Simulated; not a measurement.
# Charge state 0 of O_i (6-fold void) in SiO2 (P3_121)

Aim: the structure, spin and electronic states of O_i (6-fold void) in SiO2 (P3_121) with charge 0. The model is a cell of 72 host atoms with 1 O put in.

Program: an electronic-structure code. Level of theory: plane-wave PAW DFT, r2SCAN; relaxation and single points of a defect supercell. Results are calculated unless marked as measured.

## Step 1: The starting structure

The cell holds 73 atoms: 24 Si and 49 O. Cell: a = 9.842 Å, b = 9.842 Å, c = 10.833 Å, α = 90.0°, β = 90.0°, γ = 120.0°. It derives from SiO2 (space group P3_121). Nearest the centre at fractional (0.497, 0.163, 0.100): O73 at 0.00 Å, O8 at 2.21 Å, O42 at 2.22 Å, O23 at 2.22 Å, O43 at 2.22 Å, Si3 at 2.37 Å, O18 at 2.44 Å, O49 at 2.55 Å.

The host's dielectric constants go in as inputs: (2.49, 2.49, 2.52) for the electrons alone, (4.64, 4.64, 4.86) with the ions, computed on the host (DFPT, PBEsol, on the r2SCAN cell), and a cell off the functional's own equilibrium shifts the ionic part.

The cell's shortest repeat is 9.8 Å.

## Step 2: Relaxation, r2SCAN

Each atom starts 0.05 Å or so off its site in a random direction. Forces are taken at one point at (¼, ¼, ¼).

A first try with fixed occupations did not converge (60 cycles in all, 54 s). This run has a Fermi–Dirac width of 0.01 eV.

File q0.relax_smeared/input.yaml:

```yaml
crystal:
  lattice:
    - [9.84220413, 0.0, 0.0]
    - [-4.92110207, 8.52359881, 0.0]
    - [0.0, 0.0, 10.83306953]
  atoms:
    - { symbol: Si, position: [0.26551436, 0.26551436, 0.0] }
    - { symbol: Si, position: [0.0, 0.23448564, 0.33333333] }
    - { symbol: Si, position: [0.23448564, 0.0, 0.16666667] }
    - { symbol: O, position: [0.13451903, 0.2066065, 0.39229212] }
    - { symbol: O, position: [0.2933935, 0.42791253, 0.05895878] }
    - { symbol: O, position: [0.07208747, 0.36548097, 0.22562545] }
    - { symbol: O, position: [0.2066065, 0.13451903, 0.10770788] }
    - { symbol: O, position: [0.36548097, 0.07208747, 0.27437455] }
    - { symbol: O, position: [0.42791253, 0.2933935, 0.44104122] }
    - { symbol: Si, position: [0.26551436, 0.26551436, 0.5] }
    - { symbol: Si, position: [0.0, 0.23448564, 0.83333333] }
    - { symbol: Si, position: [0.23448564, 0.0, 0.66666667] }
    - { symbol: O, position: [0.13451903, 0.2066065, 0.89229212] }
    - { symbol: O, position: [0.2933935, 0.42791253, 0.55895878] }
    - { symbol: O, position: [0.07208747, 0.36548097, 0.72562545] }
    - { symbol: O, position: [0.2066065, 0.13451903, 0.60770788] }
    - { symbol: O, position: [0.36548097, 0.07208747, 0.77437455] }
    - { symbol: O, position: [0.42791253, 0.2933935, 0.94104122] }
    - { symbol: Si, position: [0.26551436, 0.76551436, 0.0] }
    - { symbol: Si, position: [0.0, 0.73448564, 0.33333333] }
    - { symbol: Si, position: [0.23448564, 0.5, 0.16666667] }
    - { symbol: O, position: [0.13451903, 0.7066065, 0.39229212] }
    - { symbol: O, position: [0.2933935, 0.92791253, 0.05895878] }
    - { symbol: O, position: [0.07208747, 0.86548097, 0.22562545] }
    - { symbol: O, position: [0.2066065, 0.63451903, 0.10770788] }
    - { symbol: O, position: [0.36548097, 0.57208747, 0.27437455] }
    - { symbol: O, position: [0.42791253, 0.7933935, 0.44104122] }
    - { symbol: Si, position: [0.26551436, 0.76551436, 0.5] }
    - { symbol: Si, position: [0.0, 0.73448564, 0.83333333] }
    - { symbol: Si, position: [0.23448564, 0.5, 0.66666667] }
    - { symbol: O, position: [0.13451903, 0.7066065, 0.89229212] }
    - { symbol: O, position: [0.2933935, 0.92791253, 0.55895878] }
    - { symbol: O, position: [0.07208747, 0.86548097, 0.72562545] }
    - { symbol: O, position: [0.2066065, 0.63451903, 0.60770788] }
    - { symbol: O, position: [0.36548097, 0.57208747, 0.77437455] }
    - { symbol: O, position: [0.42791253, 0.7933935, 0.94104122] }
    - { symbol: Si, position: [0.76551436, 0.26551436, 0.0] }
    - { symbol: Si, position: [0.5, 0.23448564, 0.33333333] }
    - { symbol: Si, position: [0.73448564, 0.0, 0.16666667] }
    - { symbol: O, position: [0.63451903, 0.2066065, 0.39229212] }
    - { symbol: O, position: [0.7933935, 0.42791253, 0.05895878] }
    - { symbol: O, position: [0.57208747, 0.36548097, 0.22562545] }
    - { symbol: O, position: [0.7066065, 0.13451903, 0.10770788] }
    - { symbol: O, position: [0.86548097, 0.07208747, 0.27437455] }
    - { symbol: O, position: [0.92791253, 0.2933935, 0.44104122] }
    - { symbol: Si, position: [0.76551436, 0.26551436, 0.5] }
    - { symbol: Si, position: [0.5, 0.23448564, 0.83333333] }
    - { symbol: Si, position: [0.73448564, 0.0, 0.66666667] }
    - { symbol: O, position: [0.63451903, 0.2066065, 0.89229212] }
    - { symbol: O, position: [0.7933935, 0.42791253, 0.55895878] }
    - { symbol: O, position: [0.57208747, 0.36548097, 0.72562545] }
    - { symbol: O, position: [0.7066065, 0.13451903, 0.60770788] }
    - { symbol: O, position: [0.86548097, 0.07208747, 0.77437455] }
    - { symbol: O, position: [0.92791253, 0.2933935, 0.94104122] }
    - { symbol: Si, position: [0.76551436, 0.76551436, 0.0] }
    - { symbol: Si, position: [0.5, 0.73448564, 0.33333333] }
    - { symbol: Si, position: [0.73448564, 0.5, 0.16666667] }
    - { symbol: O, position: [0.63451903, 0.7066065, 0.39229212] }
    - { symbol: O, position: [0.7933935, 0.92791253, 0.05895878] }
    - { symbol: O, position: [0.57208747, 0.86548097, 0.22562545] }
    - { symbol: O, position: [0.7066065, 0.63451903, 0.10770788] }
    - { symbol: O, position: [0.86548097, 0.57208747, 0.27437455] }
    - { symbol: O, position: [0.92791253, 0.7933935, 0.44104122] }
    - { symbol: Si, position: [0.76551436, 0.76551436, 0.5] }
    - { symbol: Si, position: [0.5, 0.73448564, 0.83333333] }
    - { symbol: Si, position: [0.73448564, 0.5, 0.66666667] }
    - { symbol: O, position: [0.63451903, 0.7066065, 0.89229212] }
    - { symbol: O, position: [0.7933935, 0.92791253, 0.55895878] }
    - { symbol: O, position: [0.57208747, 0.86548097, 0.72562545] }
    - { symbol: O, position: [0.7066065, 0.63451903, 0.60770788] }
    - { symbol: O, position: [0.86548097, 0.57208747, 0.77437455] }
    - { symbol: O, position: [0.92791253, 0.7933935, 0.94104122] }
    - { symbol: O, position: [0.496901, 0.162989, 0.099574] }
  host:
    repeats: [2, 2, 2]
    atoms:
      - { symbol: Si, position: [0.53102872, 0.53102872, 0.0] }
      - { symbol: Si, position: [0.0, 0.46897128, 0.66666667] }
      # ... 7 more atoms of the perfect host
basis:
  ecutwfc: 500
  xc_grid: 2
hamiltonian:
  xc: r2scan
  pseudopotentials: { kind: paw, paw: { folder: soft_1 } }
kpoints:
  mp_grid: { grid: [1, 1, 1], shift: [0.25, 0.25, 0.25] }
scf:
  occupations: { method: fermi_dirac, width: 0.01 }
  max_iter: 60
output:
  forces: true
  charged_corrections:
    epsilon: [2.49, 2.49, 2.52]
    static_epsilon: [4.64, 4.64, 4.86]
    defect_position: [0.496901, 0.162989, 0.099574]
relax:
  f_tol: 0.02
  max_steps: 80
  random_displacement: { amplitude: 0.05, seed: 7679 }
checkpoint:
  write: "../q0.relax_smeared.run"
  compress: false
  write_wavefunctions: true
  write_every: 100000
```

Command:

```console
dft run input.yaml --threads 8 --pin off --max-ram 22609MiB --backend cpu --events-out ev --progress --plain --runs-dir out
```

Numbers of over 12 decimals in the logs are rounded to 6 here.

The program printed:

```text
[... repeated set-up lines and file paths are left out, and long positions are rounded to six places ...]
Engine: dft, aarch64-unknown-linux-gnu
Pseudopotentials: kind: paw
Pseudopotential: Si, paw, valence charge 4, recommended cutoff 500 eV (meta_gga), soft_1/Si.paw
Pseudopotential: O, paw, valence charge 6, recommended cutoff 500 eV (meta_gga), soft_1/O.paw
Functional definition: r2SCAN
  parameter k0 = 0.174
  parameter k1 = 0.065
  parameter a1 = 4.9479
  exchange = r2scan_x(k0 = k0, k1 = k1, a1 = a1)
  correlation = r2scan_c
Crystal: 73 atoms, lattice volume = 908.797 Å³
Basis set: ecut = 500 eV, 23025 PW (Γ), exchange–correlation on 144×144×160 points (8 copies of the dense FFT grid, shifted against one another)
Bands: 268, of which v1, the nominal top of the filled ones, is band 195 counted from 1 (194 counted from 0)
Symmetry: 1 space group operations
k-points: 1
Non-local potential: Si, projectors of the file, l = 0: 2, l = 1: 2, l = 2: 1
Non-local potential: O, projectors of the file, l = 0: 2, l = 1: 2, l = 2: 1
PAW form: soft (Blöchl's): semilocal exchange-correlation on the pseudo side does not see the compensation charge
PAW frozen core: Si, regenerated for the run's functional (the file was generated under x = pbe(κ = 0.804, μ = 0.219515), c = pbe(β = 0.066725))
PAW frozen core: O, regenerated for the run's functional (the file was generated under x = pbe(κ = 0.804, μ = 0.219515), c = pbe(β = 0.066725))
PAW one-centre angular grid: Si, 302 points (default); XC on 160 Gauss nodes
PAW one-centre angular grid: O, 302 points (default); XC on 160 Gauss nodes
Initial density: superposition of atomic densities (chi_scale 0.1, normalization cell, long waves kept (reshape's long-wave potential 0.18 eV rms))
Initial wavefunctions: pseudopotential atomic-orbital guess
Functional: x = r2scan, c = r2scan; τ floored in thin density (d = 2e-4 eV/Å³)
SCF iter   1: F=—  HF=-43310.215908 eV  |F-HF|=—  |Δ(HF+E_count)|=         —  Δρ=1.36e-1  dr2=1.49e2  dr2_τ=1.69e1  ethr=3.10e-3  ⟨swp⟩=6.0  Hψ=1193  notcnv=0  defer=22
preconditioner: auto → Resta (q_TF=auto, 2.370 Å⁻¹)  ε∞=2.9  [insulator: Δε(μ)=0.254 eV  Ē_g=15.144 eV  σ=0.010 eV  W_gap=1.00  n_scr=212 (ndim 8)  ℏωp=21.1 eV  f_vac=0.005  D(μ)=0.00/eV (n_scr^D=0)  ε∞_Penn≈2.9]
SCF iter   2: F=—  HF=-43276.286198 eV  |F-HF|=—  |Δ(HF+E_count)|=    3.39e1  Δρ=5.17e-2  dr2=1.23e1  dr2_τ=3.28e0  ethr=3.10e-3  ⟨swp⟩=4.0  Hψ=660  notcnv=0  defer=68
SCF iter   3: F=—  HF=-43279.534755 eV  |F-HF|=—  |Δ(HF+E_count)|=    3.25e0  Δρ=3.81e-2  dr2=6.29e0  dr2_τ=5.43e-1  ethr=3.10e-3  ⟨swp⟩=2.0  Hψ=461  notcnv=0  defer=68
SCF iter   4: F=—  HF=-43279.393248 eV  |F-HF|=—  |Δ(HF+E_count)|=   1.42e-1  Δρ=2.43e-2  dr2=2.07e0  dr2_τ=1.91e-1  ethr=1.61e-3  ⟨swp⟩=3.0  Hψ=462  notcnv=0  defer=68
SCF iter   5: F=—  HF=-43279.483936 eV  |F-HF|=—  |Δ(HF+E_count)|=   9.07e-2  Δρ=1.04e-2  dr2=3.94e-1  dr2_τ=3.07e-2  ethr=5.31e-4  ⟨swp⟩=2.0  Hψ=461  notcnv=0  defer=68
SCF iter   6: F=—  HF=-43279.487083 eV  |F-HF|=—  |Δ(HF+E_count)|=   3.15e-3  Δρ=1.23e-2  dr2=5.00e-1  dr2_τ=3.51e-2  ethr=1.01e-4  ⟨swp⟩=2.0  Hψ=352  notcnv=0  defer=68
SCF iter   7: F=—  HF=-43279.482423 eV  |F-HF|=—  |Δ(HF+E_count)|=   4.66e-3  Δρ=5.09e-3  dr2=8.60e-2  dr2_τ=1.71e-2  ethr=1.01e-4  ⟨swp⟩=1.0  Hψ=309  notcnv=0  defer=68
SCF iter   8: F=—  HF=-43279.484629 eV  |F-HF|=—  |Δ(HF+E_count)|=   2.21e-3  Δρ=2.40e-3  dr2=2.23e-2  dr2_τ=1.95e-3  ethr=2.21e-5  ⟨swp⟩=2.0  Hψ=352  notcnv=0  defer=68
SCF iter   9: F=—  HF=-43279.488374 eV  |F-HF|=—  |Δ(HF+E_count)|=   3.74e-3  Δρ=5.94e-3  dr2=1.07e-1  dr2_τ=5.44e-3  ethr=5.72e-6  ⟨swp⟩=2.0  Hψ=352  notcnv=0  defer=68  recentre
SCF iter  10: F=—  HF=-43279.487594 eV  |F-HF|=—  |Δ(HF+E_count)|=   7.81e-4  Δρ=2.60e-3  dr2=1.84e-2  dr2_τ=7.69e-4  ethr=5.72e-6  ⟨swp⟩=2.0  Hψ=201  notcnv=0  defer=68
SCF iter  11: F=—  HF=-43279.488003 eV  |F-HF|=—  |Δ(HF+E_count)|=   4.09e-4  Δρ=2.87e-3  dr2=2.66e-2  dr2_τ=1.13e-3  ethr=4.72e-6  ⟨swp⟩=1.0  Hψ=200  notcnv=0  defer=68
SCF iter  12: F=—  HF=-43279.487591 eV  |F-HF|=—  |Δ(HF+E_count)|=   4.12e-4  Δρ=1.96e-4  dr2=1.06e-4  dr2_τ=1.31e-5  ethr=4.72e-6  ⟨swp⟩=1.0  Hψ=200  notcnv=0  defer=68
SCF iter  13: F=—  HF=-43279.488334 eV  |F-HF|=—  |Δ(HF+E_count)|=   7.43e-4  Δρ=1.12e-4  dr2=3.44e-5  dr2_τ=1.64e-6  ethr=2.71e-8  ⟨swp⟩=2.0  Hψ=347  notcnv=0  defer=68
SCF iter  14: F=—  HF=-43279.488335 eV  |F-HF|=—  |Δ(HF+E_count)|=   1.09e-6  Δρ=8.79e-5  dr2=2.21e-5  dr2_τ=8.00e-7  ethr=8.82e-9  ⟨swp⟩=1.0  Hψ=200  notcnv=0  defer=68
SCF iter  15: F=-43279.488334 eV  HF=-43279.488335 eV  |F-HF|=3.35e-7  |Δ(HF+E_count)|=   1.05e-7  Δρ=8.77e-6  dr2=5.16e-7  dr2_τ=5.04e-8  ethr=2.56e-9  ⟨swp⟩=3.0  Hψ=670  notcnv=0
SCF 1 converged in 15 iterations: F = -43279.488334 eV  dr2 = 5.16e-7
  greatest PAW one-centre occupation: 0.899 electrons in one spin orbital (limit 2), on the O atom at site 72 (counted from 0), in its partial waves of l = 0
relax step   1: F+E_penalty+E_count = -43279.48833450 eV  Δ(F+E_penalty+E_count) = +0.000e0 eV  max|allowed force component| = 3.531e0 eV/Å  Δτ_max = 0.0000 Å  (15 SCF iters, dr2 threshold 1.00e-5 eV, accepted)
[... the SCF cycles and remarks between the steps are left out from here to the last step ...]
relax step   2: F+E_penalty+E_count = -43281.75727621 eV  Δ(F+E_penalty+E_count) = -2.269e0 eV  max|allowed force component| = 2.049e0 eV/Å  Δτ_max = 0.1860 Å  (10 SCF iters, dr2 threshold 1.00e-4 eV, accepted)
relax step   3: F+E_penalty+E_count = -43283.61218954 eV  Δ(F+E_penalty+E_count) = -1.855e0 eV  max|allowed force component| = 1.764e0 eV/Å  Δτ_max = 0.1952 Å  (6 SCF iters, dr2 threshold 1.00e-4 eV, accepted)
relax step   4: F+E_penalty+E_count = -43284.47753837 eV  Δ(F+E_penalty+E_count) = -8.653e-1 eV  max|allowed force component| = 1.605e0 eV/Å  Δτ_max = 0.2000 Å  (7 SCF iters, dr2 threshold 1.00e-4 eV, accepted)
relax step   5: F+E_penalty+E_count = -43284.54538107 eV  Δ(F+E_penalty+E_count) = -6.784e-2 eV  max|allowed force component| = 2.221e0 eV/Å  Δτ_max = 0.1949 Å  (6 SCF iters, dr2 threshold 1.00e-4 eV, accepted)
relax step   6: F+E_penalty+E_count = -43284.71698875 eV  Δ(F+E_penalty+E_count) = -1.716e-1 eV  max|allowed force component| = 9.160e-1 eV/Å  Δτ_max = 0.2000 Å  (7 SCF iters, dr2 threshold 1.00e-4 eV, accepted)
relax step   7: F+E_penalty+E_count = -43284.82308506 eV  Δ(F+E_penalty+E_count) = -1.061e-1 eV  max|allowed force component| = 8.768e-1 eV/Å  Δτ_max = 0.2000 Å  (6 SCF iters, dr2 threshold 1.00e-4 eV, accepted)
relax step   8: F+E_penalty+E_count = -43284.96961096 eV  Δ(F+E_penalty+E_count) = -1.465e-1 eV  max|allowed force component| = 1.238e0 eV/Å  Δτ_max = 0.1451 Å  (6 SCF iters, dr2 threshold 1.00e-4 eV, accepted)
relax step   9: F+E_penalty+E_count = -43285.15630736 eV  Δ(F+E_penalty+E_count) = -1.867e-1 eV  max|allowed force component| = 8.992e-1 eV/Å  Δτ_max = 0.1072 Å  (6 SCF iters, dr2 threshold 1.00e-4 eV, accepted)
relax step  10: F+E_penalty+E_count = -43284.98461226 eV  Δ(F+E_penalty+E_count) = +1.717e-1 eV  max|allowed force component| = 4.553e0 eV/Å  Δτ_max = 0.1960 Å  (6 SCF iters, dr2 threshold 1.00e-4 eV, rejected (line search))
relax step  11: F+E_penalty+E_count = -43285.35598282 eV  Δ(F+E_penalty+E_count) = -1.997e-1 eV  max|allowed force component| = 3.683e-1 eV/Å  Δτ_max = 0.0980 Å  (9 SCF iters, accepted)
relax step  12: F+E_penalty+E_count = -43285.44845896 eV  Δ(F+E_penalty+E_count) = -9.248e-2 eV  max|allowed force component| = 2.656e-1 eV/Å  Δτ_max = 0.1000 Å  (6 SCF iters, dr2 threshold 2.27e-5 eV, accepted)
relax step  13: F+E_penalty+E_count = -43285.55994540 eV  Δ(F+E_penalty+E_count) = -1.115e-1 eV  max|allowed force component| = 1.005e0 eV/Å  Δτ_max = 0.1453 Å  (7 SCF iters, dr2 threshold 1.18e-5 eV, accepted)
relax step  14: F+E_penalty+E_count = -43285.77009239 eV  Δ(F+E_penalty+E_count) = -2.101e-1 eV  max|allowed force component| = 9.209e-1 eV/Å  Δτ_max = 0.2000 Å  (6 SCF iters, dr2 threshold 1.00e-4 eV, accepted)
relax step  15: F+E_penalty+E_count = -43285.91650645 eV  Δ(F+E_penalty+E_count) = -1.464e-1 eV  max|allowed force component| = 2.018e-1 eV/Å  Δτ_max = 0.2000 Å  (6 SCF iters, dr2 threshold 1.00e-4 eV, accepted)
relax step  16: F+E_penalty+E_count = -43285.93635116 eV  Δ(F+E_penalty+E_count) = -1.984e-2 eV  max|allowed force component| = 1.426e-1 eV/Å  Δτ_max = 0.0835 Å  (7 SCF iters, dr2 threshold 2.55e-6 eV, accepted)
relax step  17: F+E_penalty+E_count = -43285.92915525 eV  Δ(F+E_penalty+E_count) = +7.196e-3 eV  max|allowed force component| = 3.980e-1 eV/Å  Δτ_max = 0.0602 Å  (7 SCF iters, dr2 threshold 1.27e-6 eV, rejected (line search))
relax step  18: F+E_penalty+E_count = -43285.93646392 eV  Δ(F+E_penalty+E_count) = -1.128e-4 eV  max|allowed force component| = 1.115e-1 eV/Å  Δτ_max = 0.0290 Å  (8 SCF iters, accepted)
relax step  19: F+E_penalty+E_count = -43285.93868790 eV  Δ(F+E_penalty+E_count) = -2.224e-3 eV  max|allowed force component| = 5.458e-2 eV/Å  Δτ_max = 0.0409 Å  (6 SCF iters, dr2 threshold 6.21e-6 eV, accepted)
relax step  20: F+E_penalty+E_count = -43285.93913277 eV  Δ(F+E_penalty+E_count) = -4.449e-4 eV  max|allowed force component| = 8.593e-3 eV/Å  Δτ_max = 0.0085 Å  (6 SCF iters, dr2 threshold 7.13e-7 eV, accepted)
iter 1 solved again at ethr=7.31e-11 eV; its pass at ethr=3.10e-3 eV (dr2=2.85e-7 eV) is discarded
SCF iter   1: F=—  HF=-43285.939133 eV  |F-HF|=—  |Δ(HF+E_count)|=         —  Δρ=6.32e-6  dr2=2.85e-7  dr2_τ=3.68e-8  ethr=7.31e-11  ⟨swp⟩=1.0  Hψ=747  notcnv=0  defer=68
SCF iter   2: F=-43285.939133 eV  HF=-43285.939133 eV  |F-HF|=1.64e-9  |Δ(HF+E_count)|=   5.15e-8  Δρ=2.07e-6  dr2=4.82e-8  dr2_τ=3.92e-9  ethr=2.56e-11  ⟨swp⟩=3.0  Hψ=1016  notcnv=0
SCF 21 converged in 2 iterations: F = -43285.939133 eV  dr2 = 4.82e-8
relax step  21: F+E_penalty+E_count = -43285.93913286 eV  Δ(F+E_penalty+E_count) = -8.845e-8 eV  max|allowed force component| = 8.697e-3 eV/Å  Δτ_max = 0.0000 Å  (2 SCF iters, accepted)
NSCF: frozen V_eff on 1 k-points
the band table was solved once a step of the walk had ended and its energy, with any forces and stress, was formed, with the checks that follow a solve (1288 applications of the Hamiltonian). They found nothing against the state; [...]
iter 1 solved again at ethr=1.23e-11 eV; its pass at ethr=3.10e-3 eV (dr2=4.81e-8 eV) is discarded
SCF iter   1: F=—  HF=-43285.939133 eV  |F-HF|=—  |Δ(HF+E_count)|=         —  Δρ=2.07e-6  dr2=4.82e-8  dr2_τ=3.93e-9  ethr=1.23e-11  ⟨swp⟩=1.0  Hψ=747  notcnv=0
SCF iter   2: F=-43285.939133 eV  HF=-43285.939133 eV  |F-HF|=4.08e-9  |Δ(HF+E_count)|=   1.14e-9  Δρ=1.15e-6  dr2=1.60e-8  dr2_τ=3.80e-10  ethr=1.23e-11  ⟨swp⟩=3.0  Hψ=662  notcnv=0
SCF 22 converged in 2 iterations: F = -43285.939133 eV  dr2 = 1.60e-8
NSCF: frozen V_eff on 1 k-points
the band table was solved once a step of the walk had ended and its energy, with any forces and stress, was formed, with the checks that follow a solve (939 applications of the Hamiltonian). They found nothing against the state; [...]
SCF converged after 2 iterations
Free energy (F): -43285.939133 eV
Harris-Foulkes:  -43285.939133 eV  (|F-HF|=4.08e-9)
Internal energy: -43285.939133 eV  (E = F + TS)
E sigma→0 (E₀):  -43285.939133 eV
Fermi energy:    5.809995 eV
--- Per-component energies (eV) ---
  E_band       = -1942.118751
  E_kinetic    = 9571.996636
  E_local      = -23784.193008  (includes V_loc(G=0)·N_el)
  E_nonlocal   = 3043.941199
  E_hartree    = 8734.993371
  E_xc         = -4793.054117
  E_vxc        = -6325.972010  (∫ρ·V_xc dr)
  E_paw        = -20568.075793  (= ΣΔE_a)
  E_vpaw       = -2313.567627  (= ΣTr[D̂ρ^β])
  E_aug_tail   = 0.013820  (compensation charges beyond the density's cutoff)
  E_vtau       = 395.675822  (kinetic-family band-sum trace: ∫τ·v_τ [+ j·A + Jᵃ·Aᵃ] dr)
  E_ewald      = -15488.161731
  E_core_change = -3.399510  (= ΣΔE_core)
  E_smearing   = -0.000000  (= −TS)
  E_closure    = -0.000000  (closes the sum)
  Σ components = -43285.939133   (vs F -43285.939133, Δ=0.00e0)
--- Forces (eV/Å), atoms counted from 1 ---
  atom   1  Si     0.00409397     0.00020239     0.00691386
  atom   2  Si     0.00144526     0.00010488    -0.00379979
  atom   3  Si     0.00288199     0.00708713    -0.00206669
  [... 4 atoms left out ...]
  atom   8  O     -0.00032521     0.00772553     0.00132303
  [... 9 atoms left out ...]
  atom  18  O      0.00195450    -0.00051617    -0.00129202
  [... 4 atoms left out ...]
  atom  23  O     -0.00068224    -0.00069317    -0.00082850
  [... 13 atoms left out ...]
  atom  37  Si    -0.00533369    -0.00379338     0.00617032
  atom  38  Si    -0.00642759    -0.00871500    -0.00269886
  [... 3 atoms left out ...]
  atom  42  O     -0.00288804    -0.00121665    -0.00478428
  atom  43  O      0.00000648     0.00239409    -0.00080976
  [... 5 atoms left out ...]
  atom  49  O      0.00187999    -0.00028965     0.00029559
  [... 23 atoms left out ...]
  atom  73  O      0.00592519    -0.00119857    -0.00231064
  max |Σ_I F_I| component: 1.50e-3 eV/Å
--- Band table (eV) ---
  k-point 0: bands = ["-19.6922", "-18.0894", "-17.9686", "-17.9302", [... 260 left out ...] "15.0203", "15.0466", "15.1274", "15.1632"]
--- Relaxed structure (21 steps of the walk, 19 accepted, 0 SCFs on fresh bases) ---
  F+E_penalty+E_count = -43285.93913286 eV   max|allowed force component| = 8.697e-3 eV/Å
  atoms:
    - { symbol: Si, position: [0.259977, 0.254307, 0.007319] }
    - { symbol: Si, position: [-0.003067, 0.233583, 0.334784] }
    - { symbol: Si, position: [0.225748, -0.017436, 0.171756] }
    [... 4 atoms left out ...]
    - { symbol: O, position: [0.337361, 0.024081, 0.293871] }
    [... 9 atoms left out ...]
    - { symbol: O, position: [0.418669, 0.283177, 0.941412] }
    [... 4 atoms left out ...]
    - { symbol: O, position: [0.291341, 0.921905, 0.060535] }
    [... 13 atoms left out ...]
    - { symbol: Si, position: [0.766526, 0.273566, -0.000636] }
    - { symbol: Si, position: [0.478622, 0.191531, 0.339764] }
    [... 3 atoms left out ...]
    - { symbol: O, position: [0.560442, 0.430251, 0.196361] }
    - { symbol: O, position: [0.715376, 0.149206, 0.111620] }
    [... 5 atoms left out ...]
    - { symbol: O, position: [0.632148, 0.206229, 0.894181] }
    [... 23 atoms left out ...]
    - { symbol: O, position: [0.534649, 0.271645, 0.201451] }
```

The job ended after 4.6 min (8 threads of Arm Neoverse V2, shared host; peak memory 2.1 GiB).

[end of part 1 of 2]

[Logs are printed without paths, hosts, clocks, repeated set-up lines and the standing remarks that a program may print on its own settings, such as how far it seeks lower states.]

[Hosts, paths, dates, database ids (printed as entryN), source tags and the programs' standing remarks are cut or masked in the printed files.]

[A defect's name tells the site on which it was built; relaxed atoms can leave that site.]

[For some hosts the program warned that the k-mesh of the response run may be too coarse for force constants and the static dielectric constant; such warnings are not shown here.]
